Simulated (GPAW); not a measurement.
# Refractive index, reflectivity and Brewster angle of corundum (Al₂O₃) at 532 nm from a one-oscillator model

A sapphire window in a green laser beam loses light at each face unless it is coated or, for a p-polarised beam, tilted to the Brewster angle. Both the loss and the angle follow from the refractive index. Sapphire is corundum, the R-3c phase of Al₂O₃, and is uniaxial. The index sought here is the one for a field in the xy plane, perpendicular to the c axis. A semilocal calculation gives the spectrum but too small a gap, and the question is what index remains once the gap is corrected.

## From a sum over transitions to one oscillator

For independent electrons in a crystal of volume $V$, the dielectric function below the absorption edge is

$$\varepsilon(E)-1=\frac{2e^2}{\epsilon_{\rm vac}V}\sum_{v,c}|x_{cv}|^2\,\frac{E_{cv}}{E_{cv}^2-E^2}.$$

The sum runs over pairs of filled and empty states, spin included, with transition energies $E_{cv}$ and position matrix elements $x_{cv}$.

**One oscillator.** All transition energies are replaced by a single energy $E_0$:

$$\varepsilon(E)-1=(\varepsilon_0-1)\frac{E_0^2}{E_0^2-E^2}.$$

The static value $\varepsilon_0$ and one further value $\varepsilon_b$ at an energy $E_b$ below the edge fix

$$E_0=\frac{E_b}{\sqrt{1-(\varepsilon_0-1)/(\varepsilon_b-1)}}.$$

**Rigid shift.** The empty bands are raised by $\Delta$ with their wave functions, and hence $x_{cv}$, unchanged. At $E=0$ each term of the sum goes as $|x_{cv}|^2/E_{cv}$, so the static susceptibility is multiplied by $E_0/(E_0+\Delta)$ and the resonance moves to $E_0+\Delta$.

**Local fields.** The field inside the cell varies on the atomic scale. This is taken as a constant factor on the susceptibility,

$$f_{LF}=\frac{\varepsilon_{LF}-1}{\varepsilon_0-1}.$$

Together these steps give

$$\chi=(\varepsilon_0-1)f_{LF}\frac{E_0}{E_0+\Delta},\qquad n=\sqrt{1+\chi\,\frac{(E_0+\Delta)^2}{(E_0+\Delta)^2-E^2}}.$$

From air at normal incidence $R=[(n-1)/(n+1)]^2$, and for an isotropic medium $\tan\theta_B=n$.

## The numbers for corundum

| quantity | symbol | value | unit | origin |
| --- | --- | --- | --- | --- |
| origin of the cell | $\text{cell}$ | measured (diffraction) | – | structure |
| k-point mesh of the calculation | $\mathbf{k}$ | 6×6×6 | – | setting of the run |
| Lorentzian broadening of the spectrum | $\eta$ | 0.1 | eV | setting of the run |
| static ε₁, independent particles | $\varepsilon_0$ | 3.1820 | – | computed [1] |
| photon energy below the computed edge | $E_b$ | 3.085 | eV | chosen condition |
| ε₁ there | $\varepsilon_b$ | 3.3376 | – | computed [1] |
| static constant with local fields (RPA) | $\varepsilon_{LF}$ | 3.077 | – | computed [1] |
| computed least direct gap | $E_g^{KS}$ | 6.168 | eV | computed [2] |
| measured gap (optical band gap of host from absorption) | $E_g^{exp}$ | 8.7 | eV | measured [3] |
| wavelength of the measurement | $\lambda$ | 532 | nm | condition of the measurement |

[1] Computed: GPAW 26.7.0, DFT, PBE, plane-wave PAW (GPAW data sets), scalar-relativistic, linear-response TDDFT, optical limit.

[2] Computed: GPAW 26.7.0, DFT, PBE, plane-wave PAW (GPAW data sets), scalar-relativistic, ground state.

[3] Measured: "Multi-petahertz electron interference in Cr:Al2O3 solid-state material" (2018, PubMed Central 5906618); optical absorption, quoted from earlier work; high-purity reference sample; literature value quoted for a high-purity sample; optical absorption edge, temperature not stated, exciton effects not separated.

Constants: $hc$ = 1239.8 eV nm.

The oscillator energy comes from the two computed points:

$$E_0=\frac{3.085\ \text{eV}}{\sqrt{1-2.1820/2.3376}}=\frac{3.085\ \text{eV}}{\sqrt{0.06656}}=12.0\ \text{eV}.$$

The root contains a small difference, so three figures are all that $E_0$ can carry. It lies at about twice the computed gap: most of the optical strength sits far above the edge.

The shift and the photon energy are

$$\Delta=8.7-6.168=2.53\ \text{eV},\qquad E=\frac{1239.8\ \text{eV nm}}{532\ \text{nm}}=2.330\ \text{eV}.$$

Without shift or local fields, the index would be

$$n^{(0)}=\sqrt{1+\frac{2.1820\times12.0^2}{12.0^2-2.330^2}}=1.808.$$

The local-field factor and the corrected static susceptibility are

$$f_{LF}=\frac{2.077}{2.1820}=0.9519,\qquad \chi=2.1820\times0.9519\times\frac{12.0}{12.0+2.53}=1.715.$$

Local fields remove about a twentieth of the susceptibility, the shift a further sixth. With the resonance at 14.53 eV,

$$n=\sqrt{1+\frac{1.715\times14.53^2}{14.53^2-2.330^2}}=1.661.$$

The surface quantities follow:

$$R=\left(\frac{0.661}{2.661}\right)^2=0.0617,\qquad \theta_B=\arctan 1.661=59.0^\circ.$$

A variant helps to locate the error. It moves the resonance but keeps the computed static value with local fields:

$$n^{(1)}=\sqrt{1+\frac{2.077\times14.53^2}{14.53^2-2.330^2}}=1.770.$$

| step | symbol | value | unit |
| --- | --- | --- | --- |
| oscillator energy | $E_0$ | 12.0 | eV |
| shift | $\Delta$ | 2.53 | eV |
| photon energy | $E$ | 2.330 | eV |
| local-field factor | $f_{LF}$ | 0.9519 | – |
| index without shift and local fields | $n^{(0)}$ | 1.808 | – |
| static susceptibility, shifted, with local fields | $\chi$ | 1.715 | – |
| index at the wavelength | $n$ | 1.661 | – |
| index with local fields but without the shift in strength (resonance moved, static value kept) | $n^{(1)}$ | 1.770 | – |
| reflectivity at normal incidence | $R$ | 0.0617 | – |
| Brewster angle | $\theta_B$ | 59.0 | deg |

## Against a measured index

| quantity | by hand | reference | unit | hand value less reference |
| --- | --- | --- | --- | --- |
| index, shifted oscillator with local fields, against measurement (at 532 nm, isotropic polycrystal average) | 1.661 | 1.767 (a) | – | −0.11 (−6.0 %) |
| index, static value kept, against measurement (at 532 nm, isotropic polycrystal average) | 1.770 | 1.767 (a) | – | +0.0030 (+0.2 %) |
| index, unshifted, no local fields, against measurement (at 532 nm, isotropic polycrystal average) | 1.808 | 1.767 (a) | – | +0.041 (+2.3 %) |

(a) Measured: "Acoustic Phonon Dispersion Engineering in Bulk Crystals via Incorporation of Dopant Atoms" (2018, arXiv:1803.08954); prism coupling; transparent dense polycrystal made by CAPAD; polycrystalline ceramic, birefringence not resolved; same value given for undoped and Nd-doped samples.

The reference is a prism-coupling measurement on a dense, transparent polycrystal, so it averages over crystal directions. Corundum is weakly birefringent, by roughly one hundredth, with the larger index for a field in the xy plane. That index enters the average with twice the weight of the other, and so lies only a few thousandths above it. This cannot account for a miss of 0.11, and it slightly enlarges it.

Two other corrections also have the wrong sign. The measured optical gap lies below the quasiparticle gap, because of exciton binding and of thermal and zero-point lowering; a larger $\Delta$ would reduce the index further. Polar phonons, whose resonances lie far below the photon energy, would lower it too, though very little in the green.

The band sum does err in the right direction. It stops at 53 bands, 24 of them filled, and every omitted pair would add a positive term to the independent-particle static value. To close the gap, however, the susceptibility would have to rise by about a fifth. That is a great deal to expect from transitions at such high energies, each weighted by $1/E_{cv}$.

## What the miss says about corundum

The main cause is, by this argument, the attraction between the excited electron and the hole it leaves. Mixing the pair states among themselves leaves the sum of $|x_{cv}|^2$ unchanged but moves weight to lower energies, which raises the static susceptibility. In corundum, a wide-gap ionic oxide with weak electronic screening, this effect is large: it must give back nearly all that the shift took away. In the one-oscillator picture, the mean excitation energy returns almost to its unshifted value, even though the absorption edge stays near the measured gap. This change of the mean is not the binding energy of the lowest exciton.

The close agreement of $n^{(1)}$ therefore rests on cancelling errors. The semilocal gap is too small, which raises the static constant; the missing attraction lowers it. Nor is the variant quite consistent, since a restored static value calls for a resonance back near $E_0$. Putting it there would raise the index by somewhat under 0.01, more than the remaining difference from the measurement. The agreement supports the semilocal static constant as a practical input for this oxide, but not the third decimal.

For the window, the model as posed gives an index of 1.661, a reflectivity of 6.17 % per face and a Brewster angle of 59.0°. Judged by the measured index, the reflectivity is about a fifth too low, the true loss being nearer 8 %, and the angle is about a degree and a half too small. The Brewster formula holds with this index when the c axis is perpendicular to the plane of incidence, for then the p-polarised field stays in the xy plane. For other cuts the second index enters, and the formula is only a guide.

The single oscillator serves in the visible, well below the edge. Towards the ultraviolet it misses the steep rise of the index near the gap, and towards the infrared the polar phonons take over.

Measured cost of this study's runs, whether or not they are used above (GPAW, PBE, Al2O3, 10 atoms, k-mesh 6×6×6, cutoff 450 eV), all on 1 thread of Arm Neoverse V2, shared host:

| run | local-field cutoff | wall time |
| --- | --- | --- |
| SCF | – | 54 s |
| states at fixed density | – | 2 min |
| dielectric function | 60 eV | 28 s |

Each time is that of one step. Some steps read the files of earlier runs, which need not all be listed here.

[Starting structures of one or more of these runs were taken from the Crystallography Open Database.]
